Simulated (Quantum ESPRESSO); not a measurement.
Computed results, one entry a study.

```json
{"subject": "Hf (Hafnium): converging a phonon run", "lattice_ang": [[3.1074, 0.0, 0.0], [-1.5537, 2.6911, 0.0], [0.0, 0.0, 4.922]], "atoms": [["Hf", 0.3333, 0.6667, 0.25], ["Hf", 0.6667, 0.3333, 0.75]], "method": "DFT LDA, scalar-relativistic, plane waves, PseudoDojo norm-conserving pseudopotentials", "program": "Quantum ESPRESSO 7.5", "settings_of_one_run": "cutoff 58 Ry, 15×15×8 k-mesh, Marzari-Vanderbilt occupations, smearing width 0.02 Ry, response threshold 1.00e-18, q point (0, 0, 0)", "notes": "Loose values of k divisions turn the lowest mode imaginary, an artefact that vanishes at the tightest setting. These are harmonic frequencies at zero temperature: anharmonic shifts and linewidths and thermal expansion are left out. Spin-orbit coupling is left out, which can matter for the heavy elements here. In a metal the frequencies hang on the k mesh and the smearing, most of all near Kohn anomalies.", "results": {"space_group_after_relaxation": "P6_3/mmc", "volume_per_atom": "20.6 Å³", "highest_optical_zone_centre_mode_no_lo_to_term": "113.9 cm⁻¹", "lowest_optical_zone_centre_mode": "72.1 cm⁻¹", "imaginary_optical_modes_at_the_zone_centre_no_q_mesh_in_this_session": "none", "shift_between_the_two_tightest_values_of_ecutwfc": "0.020 cm⁻¹", "shift_between_the_two_tightest_values_of_k_divisions": "1.2 cm⁻¹", "shift_between_the_two_tightest_values_of_ecutrho_ecutwfc": "0 cm⁻¹", "shift_between_the_two_tightest_values_of_conv_thr": "0.0100 cm⁻¹", "shift_between_the_two_tightest_values_of_tr2_ph": "0 cm⁻¹", "cheapest_settings_within_5_cm_minus1_each": "29 Ry, 15×15×8 k-points, tr2_ph 1e-12"}}
```

Measured cost of this study's runs, whether or not they are used above (LDA, Hf, 2 atoms), on shared hosts:

| program | run | k-mesh | cutoff | hardware | runs | wall time |
| --- | --- | --- | --- | --- | --- | --- |
| Quantum ESPRESSO's pw.x | SCF | 2×2×1 to 19×19×10 | 20 Ry to 72 Ry | 4 MPI ranks of Arm Neoverse V2 | 25 | 1.1 to 27 s each |
| Quantum ESPRESSO's pw.x | cell relaxation | 15×15×8 | 70 Ry | 4 MPI ranks of Arm Neoverse V2 | 1 | 2.6 min |
| Quantum ESPRESSO's ph.x | phonons by linear response | 15×15×8 to 19×19×10 | 29 Ry to 72 Ry | 4 MPI ranks of Arm Neoverse V2 | 18 | 51 s to 6.5 min each |
| Quantum ESPRESSO's dynmat.x | zone-centre modes, IR and Raman | 15×15×8 | 58 Ry | 1 thread of Arm Neoverse V2 | 1 | 0.45 s |
| Quantum ESPRESSO's ph.x | phonons by linear response (altered settings) | 2×2×1 to 15×15×8 | 20 Ry to 58 Ry | 4 MPI ranks of Arm Neoverse V2 | 15 | 4.9 s to 3.6 min each |

Each time is that of one step. Some steps read the files of earlier runs, which need not all be listed here.

[Host names and launcher messages were left out of these logs when they were recorded.]

[Logs are printed without paths, hosts, clocks, repeated set-up lines and the standing remarks that a program may print on its own settings, such as how far it seeks lower states.]

[Hosts, paths, dates, database ids (printed as entryN), source tags and the programs' standing remarks are cut or masked in the printed files.]
